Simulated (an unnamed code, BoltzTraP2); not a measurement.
# Strain and the band edges of BN

Aim: how do the band edges of BN move and split under small strains?

Program: the unnamed code. Level of theory: DFT PBE, scalar-relativistic, plane waves, PAW. Results are calculated unless marked as measured.

**1. Set-up**

Symmetry: P6_3mc, No. 186, hexagonal system. Conventional cell: a = 2.555 Å, b = 2.555 Å, c = 4.225 Å, α = 90.00°, β = 90.00°, γ = 120.00°. Nearest to B lie 4 N at 1.57 to 1.58 Å. Nearest to N lie 4 B at 1.57 to 1.58 Å. Farther neighbours and most contacts between anions are not listed.

Coordinates:

```
B N
1.0
     2.55458    0.00000    0.00000
    -1.27729    2.21233    0.00000
     0.00000    0.00000    4.22451
B N
2 2
Direct
  0.66667 0.33333 0.99981
  0.33333 0.66667 0.49981
  0.66667 0.33333 0.62519
  0.33333 0.66667 0.12519
```

**2. Tighter thresholds**

The runs that follow take small differences, which need a base closer to rest than an ordinary relaxation gives.

Input file input.yaml:

```yaml
crystal:
  lattice:
    - [2.5545802336, 0.0, 0.0]
    - [-1.2772901168, 2.2123313783, 0.0]
    - [0.0, 0.0, 4.224514613]
  atoms:
    - { symbol: B, position: [0.6666666667, 0.3333333333, 0.9998058472] }
    - { symbol: B, position: [0.3333333333, 0.6666666667, 0.4998058472] }
    - { symbol: "N", position: [0.6666666667, 0.3333333333, 0.6251941528] }
    - { symbol: "N", position: [0.3333333333, 0.6666666667, 0.1251941528] }
kpoints:
  mp_grid: { grid: [12, 12, 6] }
hamiltonian:
  xc: pbe
scf:
  occupations: { method: fixed }
output:
  forces: true
  stress: true
  eigenvalues: true
relax:
  adjacent_minimum: "off"
  f_tol: 0.001
  max_steps: 60
  cell: { stress_tol: 0.01 }
```

Started as:

```sh
> dft run input.yaml --threads 2 --pin off --max-ram 5120MiB --backend cpu --events-out ev --progress --plain --runs-dir out
```

Numbers of over 12 decimals in the logs are rounded to 6 here.

The program printed:

```text
Engine: dft, aarch64-unknown-linux-gnu
Pseudopotentials: kind: paw
Pseudopotential: B, paw, valence charge 3, recommended cutoff 420 eV (normal), B.paw
Pseudopotential: N, paw, valence charge 5, recommended cutoff 420 eV (normal), N.paw
Functional definition: PBE
  parameter kappa = 0.804
  parameter beta = 0.066725
  exchange = pbe_x(kappa = kappa, mu = beta*pi^2/3)
[...]
cell:  # Å, volume = 23.8747 Å³
    - [2.554541, 0.0, 0]
    - [-1.277271, 2.212297801248, 0]
    - [0.0, 0, 4.224554]
  atoms:
    - { symbol: B, position: [0.666667, 0.333333, 0.999806] }
    - { symbol: B, position: [0.333333, 0.666667, 0.499806] }
    - { symbol: N, position: [0.666667, 0.333333, 0.625194] }
    - { symbol: N, position: [0.333333, 0.666667, 0.125194] }
[key lines of the parts left out:]
SCF converged after 5 iterations
Free energy (F): -1084.482897 eV
Fermi energy:    11.165073 eV
P = ⅓ Tr σ = -0.0063 GPa (-0.063 kbar)
```

It took 3.5 s on 2 threads of Arm Neoverse V2, shared host; peak memory 0.29 GiB.

Little changed from the start: no atom moved by 0.005 Å and no cell edge by 0.1 %.

Numbers from this step:

| Quantity | Value |
| --- | --- |
| free energy | -1084.4829 eV |
| pressure | -0.006257 GPa |
| energy per atom | -271.1207 eV |
| volume per atom | 5.969 Å³ |
| VBM k | 0, 0, 0 |
| CBM k | 0.3333, 0.3333, 0 |
| gap on the ground-state mesh | 5.227 eV |
| direct gap on the ground-state mesh | 8.245 eV |

**3. Curvature at the band edges**

Central differences along 13 directions give the curvature at each extremum. Two step lengths are used, which the caption names.

Input file input.yaml:

```yaml
crystal:
  lattice:
    - [2.5545414622, 0.0, 0.0]
    - [-1.2772707311, 2.2122978012, 0.0]
    - [0.0, 0.0, 4.2245536798]
  atoms:
    - { symbol: B, position: [0.6666666667, 0.3333333333, 0.9998056316] }
    - { symbol: B, position: [0.3333333333, 0.6666666667, 0.4998056316] }
    - { symbol: "N", position: [0.6666666667, 0.3333333333, 0.6251943684] }
    - { symbol: "N", position: [0.3333333333, 0.6666666667, 0.1251943684] }
kpoints:
  mp_grid: { grid: [12, 12, 6] }
hamiltonian:
  xc: pbe
scf:
  occupations: { method: gaussian, width: 0.01 }
  n_extra_bands: 10
output:
  eigenvalues: true
  eigenstates:
    kpoints:
      - [0.333333333, 0.333333333, 0.0]
      - [0.336585877, 0.331707062, 0.0]
      - [0.333333333, 0.336150118, 0.0]
      - [0.333333333, 0.333333333, 0.005378869]
      - [0.335633229, 0.334175153, 0.0]
      - [0.335633229, 0.330191618, 0.0]
      - [0.335633229, 0.332183386, 0.003803435]
      - [0.335633229, 0.332183386, -0.003803435]
      [... 98 more points cut here ...]
checkpoint:
  read: start.run
  write: ck
  compress: false
  write_wavefunctions: false
  write_every: 100000
```

The program printed:

```text
Warning: checkpoint.read: basis.xc_grid differs: saved 2, current 1 (points along each axis for each point of the dense box; where the key is left out runs that use forces, runs that use the stress, dielectric runs by a finite field, finite-displacement phonons, runs of phonons.displacement_patterns under a GGA or a meta-GGA, phonons by method: dfpt, dielectric runs by the response, runs on support functions, runs on [...]
[...]
--- Band table (eV; the first three rows and the last of 76) ---
  k-point 0: bands = [... 4 lower, 9.0629, 10.9047, 11.1651, 11.1651, 19.5102, 19.5102, 19.7232, 20.5631, ... 6 higher]
  k-point 1: bands = [... 4 lower, 9.1791, 10.0146, 10.9906, 10.9906, 19.7080, 19.7080, 20.0907, 20.5628, ... 6 higher]
  k-point 2: bands = [... 4 lower, 9.5108, 9.5108, 10.5459, 10.5459, 20.2571, 20.2571, 20.4834, 20.5655, ... 6 higher]
  k-point 75: bands = [... 4 lower, 3.5219, 3.5219, 8.1659, 8.1659, 20.4226, 20.4226, 21.3259, 21.3259, ... 6 higher]
[key lines of the parts left out:]
SCF converged after 6 iterations
Free energy (F): -1084.482885 eV
Fermi energy:    13.778683 eV
```

The job ended after 2.8 s (2 threads; peak memory 0.28 GiB; 5.2 s of CPU time).

This step gave:

* gap: 5.227 eV
* least direct gap at the extrema: 8.345 eV

Principal masses from central differences at 0.008 and 0.03 1/Å; none where several bands meet, where no mass tensor could be fitted or where the gap at the point is too small for a parabola. Band extrema:

```
      band  point      k1      k2  k3  valleys in the zone  degeneracy  E - E_VBM (eV)  direct gap there (eV)  m1 (m_e)  m2 (m_e)  m3 (m_e)  DOS mass of one valley (m_e)  conductivity mass (m_e)  non-parabolicity (1/eV)
conduction      K  0.3333  0.3333   0                    2           1           5.227                  10.59     0.307     0.514     0.514                         0.433                     0.42                        -
   valence      Γ       0       0   0                    1           2               0                  8.345         -         -         -                             -                        -                        -
```

The refined gap is 5.227 eV, within a few meV of the value on the ground-state mesh.

**4. Strained cell: uniform, +0.5 %**

Uniform scaling of the cell gives the volume potentials and the stiffness against it.

The cell differs from the one that the last finished run ended in (a 2.555 → 2.567 Å, b 2.555 → 2.567 Å, c 4.225 → 4.246 Å).

Input file input.yaml:

```yaml
crystal:
  lattice:
    - [2.5673141695, 0.0, 0.0]
    - [-1.2836570847, 2.2233592903, 0.0]
    - [0.0, 0.0, 4.2456764482]
  atoms:
    - { symbol: B, position: [0.6666666667, 0.3333333333, 0.9998056316] }
    - { symbol: B, position: [0.3333333333, 0.6666666667, 0.4998056316] }
    - { symbol: "N", position: [0.6666666667, 0.3333333333, 0.6251943684] }
    - { symbol: "N", position: [0.3333333333, 0.6666666667, 0.1251943684] }
kpoints:
  mp_grid: { grid: [9, 9, 4] }
hamiltonian:
  xc: pbe
scf:
  occupations: { method: gaussian, width: 0.01 }
  n_extra_bands: 8
output:
  forces: true
  stress: true
  eigenvalues: true
  eigenstates: { kpoints: [[0.333333333, 0.333333333, 0.0], [0.0, 0.0, 0.0]] }
  write_potential: true
  volumetric_format: npy
relax:
  adjacent_minimum: "off"
  f_tol: 0.002
  max_steps: 30
```

The program printed:

```text
[...]
--- Relaxed structure (3 steps of the walk, 3 accepted, 0 SCFs on fresh bases) ---
  F+E_penalty+E_count = -1084.47664388 eV   max|allowed force component| = 5.830e-6 eV/Å
  atoms:
    - { symbol: B, position: [0.666667, 0.333333, 0.999875] }
    - { symbol: B, position: [0.333333, 0.666667, 0.499875] }
    - { symbol: N, position: [0.666667, 0.333333, 0.625125] }
    - { symbol: N, position: [0.333333, 0.666667, 0.125125] }
[key lines of the parts left out:]
SCF converged after 7 iterations
Free energy (F): -1084.476644 eV
Fermi energy:    13.550797 eV
P = ⅓ Tr σ = -5.4024 GPa (-54.024 kbar)
```

Run time: 2.4 s. Hardware: 2 threads; peak memory 0.27 GiB.

Hardly anything moved in the relaxation; the energy changed by under 0.2 meV an atom.

A gap read on the k-mesh alone can miss the band edges.

From the run's Fermi level; bands 1 to 8 are filled. Levels at the listed points:

```csv
k1,k2,k3,band 6 (eV),band 7 (eV),band 8 (eV),band 9 (eV),band 10 (eV),band 11 (eV)
0.3333,0.3333,0,-7.919,-7.915,-7.915,2.629,10.55,10.55
0,0,0,-2.875,-2.629,-2.629,5.659,5.659,5.836
```

The pressure is -5.40 GPa.

**5. Strained cell: uniform, -0.5 %**

The opposite sign, so that central differences cancel the even orders.

The cell differs from the one that the last finished run ended in (a 2.567 → 2.542 Å, b 2.567 → 2.542 Å, c 4.246 → 4.203 Å).

Edit input.yaml of step 4 so:

```diff
@@ -2,5 +2,5 @@
   lattice:
-    - [2.5673141695, 0.0, 0.0]
-    - [-1.2836570847, 2.2233592903, 0.0]
-    - [0.0, 0.0, 4.2456764482]
+    - [2.5417687548, 0.0, 0.0]
+    - [-1.2708843774, 2.2012363122, 0.0]
+    - [0.0, 0.0, 4.2034309114]
   atoms:
```

The program printed:

```text
[...]
Crystal: 4 atoms, lattice volume = 23.518 Å³
Basis set: ecut = 420 eV, 465 PW (Γ), exchange–correlation on 36×36×60 points (8 copies of the dense FFT grid, shifted against one another)
Bands: 16, of which v1, the nominal top of the filled ones, is band 8 counted from 1 (7 counted from 0)
Symmetry: 12 space group operations
[...]
--- Relaxed structure (3 steps of the walk, 3 accepted, 0 SCFs on fresh bases) ---
  F+E_penalty+E_count = -1084.47650806 eV   max|allowed force component| = 7.474e-7 eV/Å
  atoms:
    - { symbol: B, position: [0.666667, 0.333333, 0.999756] }
    - { symbol: B, position: [0.333333, 0.666667, 0.499756] }
    - { symbol: N, position: [0.666667, 0.333333, 0.625244] }
    - { symbol: N, position: [0.333333, 0.666667, 0.125244] }
[key lines of the parts left out:]
SCF converged after 7 iterations
Free energy (F): -1084.476508 eV
Fermi energy:    14.010699 eV
P = ⅓ Tr σ = 5.7301 GPa (57.301 kbar)
```

Run time: 2.3 s. Hardware: 2 threads; peak memory 0.27 GiB; 4 s of CPU time.

No atom moved by 0.005 Å in the relaxation.

From the run's Fermi level; bands 1 to 8 are filled. Levels at the listed points:

```
    k1      k2  k3  band 6 (eV)  band 7 (eV)  band 8 (eV)  band 9 (eV)  band 10 (eV)  band 11 (eV)
0.3333  0.3333   0       -8.063       -8.044       -8.044        2.599         10.95         10.95
     0       0   0       -2.871       -2.599       -2.599        5.805         5.805          6.05
```

The pressure is 5.73 GPa.

**6. Strained cell: along x, +0.5 %**

A stretch along x gives the potentials and stresses for that axis.

The cell differs from the one that the last finished run ended in (a 2.542 → 2.567 Å, b 2.542 → 2.558 Å, c 4.203 → 4.225 Å).

Edit input.yaml of step 5 so:

```diff
@@ -2,5 +2,5 @@
   lattice:
-    - [2.5417687548, 0.0, 0.0]
-    - [-1.2708843774, 2.2012363122, 0.0]
-    - [0.0, 0.0, 4.2034309114]
+    - [2.5673141695, 0.0, 0.0]
+    - [-1.2836570847, 2.2122978012, 0.0]
+    - [0.0, 0.0, 4.2245536798]
   atoms:
```

The program printed:

```text
[...]
Crystal: 4 atoms, lattice volume = 23.994 Å³
Basis set: ecut = 420 eV, 465 PW (Γ), exchange–correlation on 36×36×60 points (8 copies of the dense FFT grid, shifted against one another)
Bands: 16, of which v1, the nominal top of the filled ones, is band 8 counted from 1 (7 counted from 0)
Symmetry: 4 space group operations
[...]
--- Relaxed structure (3 steps of the walk, 3 accepted, 0 SCFs on fresh bases) ---
  F+E_penalty+E_count = -1084.48119242 eV   max|allowed force component| = 9.226e-4 eV/Å
  atoms:
    - { symbol: B, position: [0.666610, 0.333220, 0.999835] }
    - { symbol: B, position: [0.333390, 0.666780, 0.499835] }
    - { symbol: N, position: [0.666881, 0.333762, 0.625165] }
    - { symbol: N, position: [0.333119, 0.666238, 0.125165] }
[key lines of the parts left out:]
SCF converged after 7 iterations
Free energy (F): -1084.481192 eV
Fermi energy:    13.713804 eV
P = ⅓ Tr σ = -1.8223 GPa (-18.223 kbar)
```

It took 4.5 s on 2 threads; peak memory 0.3 GiB; 8.6 s of CPU time.

Hardly anything moved in the relaxation; the energy changed by under 0.2 meV an atom.

From the run's Fermi level; bands 1 to 8 are filled. Levels at the listed points:

```csv
k1,k2,k3,band 6 (eV),band 7 (eV),band 8 (eV),band 9 (eV),band 10 (eV),band 11 (eV)
0.3333,0.3333,0,-7.992,-7.961,-7.956,2.615,10.72,10.74
0,0,0,-2.879,-2.649,-2.615,5.634,5.701,5.976
```

**7. Strained cell: along x, -0.5 %**

The same strain reversed: the difference of the two runs gives the linear term.

The cell differs from the one that the last finished run ended in (a 2.567 → 2.542 Å, b 2.558 → 2.551 Å, γ 120.1 → 119.9°).

Edit input.yaml of step 6 so:

```diff
@@ -2,4 +2,4 @@
   lattice:
-    - [2.5673141695, 0.0, 0.0]
-    - [-1.2836570847, 2.2122978012, 0.0]
+    - [2.5417687548, 0.0, 0.0]
+    - [-1.2708843774, 2.2122978012, 0.0]
     - [0.0, 0.0, 4.2245536798]
```

The program printed:

```text
[...]
Crystal: 4 atoms, lattice volume = 23.755 Å³
Basis set: ecut = 420 eV, 465 PW (Γ), exchange–correlation on 36×36×60 points (8 copies of the dense FFT grid, shifted against one another)
Bands: 16, of which v1, the nominal top of the filled ones, is band 8 counted from 1 (7 counted from 0)
Symmetry: 4 space group operations
[...]
--- Relaxed structure (3 steps of the walk, 3 accepted, 0 SCFs on fresh bases) ---
  F+E_penalty+E_count = -1084.48111335 eV   max|allowed force component| = 8.458e-4 eV/Å
  atoms:
    - { symbol: B, position: [0.666712, 0.333425, 0.999786] }
    - { symbol: B, position: [0.333288, 0.666575, 0.499786] }
    - { symbol: N, position: [0.666448, 0.332895, 0.625214] }
    - { symbol: N, position: [0.333552, 0.667105, 0.125214] }
[key lines of the parts left out:]
SCF converged after 7 iterations
Free energy (F): -1084.481113 eV
Fermi energy:    13.862755 eV
P = ⅓ Tr σ = 1.8684 GPa (18.684 kbar)
```

The job ended after 4 s (2 threads; peak memory 0.31 GiB; 7.5 s of CPU time).

No atom moved by 0.005 Å in the relaxation.

From the run's Fermi level; bands 1 to 8 are filled. Levels at the listed points:

```csv
k1,k2,k3,band 6 (eV),band 7 (eV),band 8 (eV),band 9 (eV),band 10 (eV),band 11 (eV)
0.3333,0.3333,0,-8.042,-8.015,-7.984,2.595,10.74,10.76
0,0,0,-2.887,-2.632,-2.595,5.73,5.812,5.893
```

(Part 1 of 2 ends here.)

[Launcher and loader lines and one remark on files are left out of these logs.]

[Logs are printed without paths, hosts, clocks, repeated set-up lines and the standing remarks that a program may print on its own settings, such as how far it seeks lower states.]

[Hosts, paths, dates, database ids (printed as entryN), source tags and the programs' standing remarks are cut or masked in the printed files.]
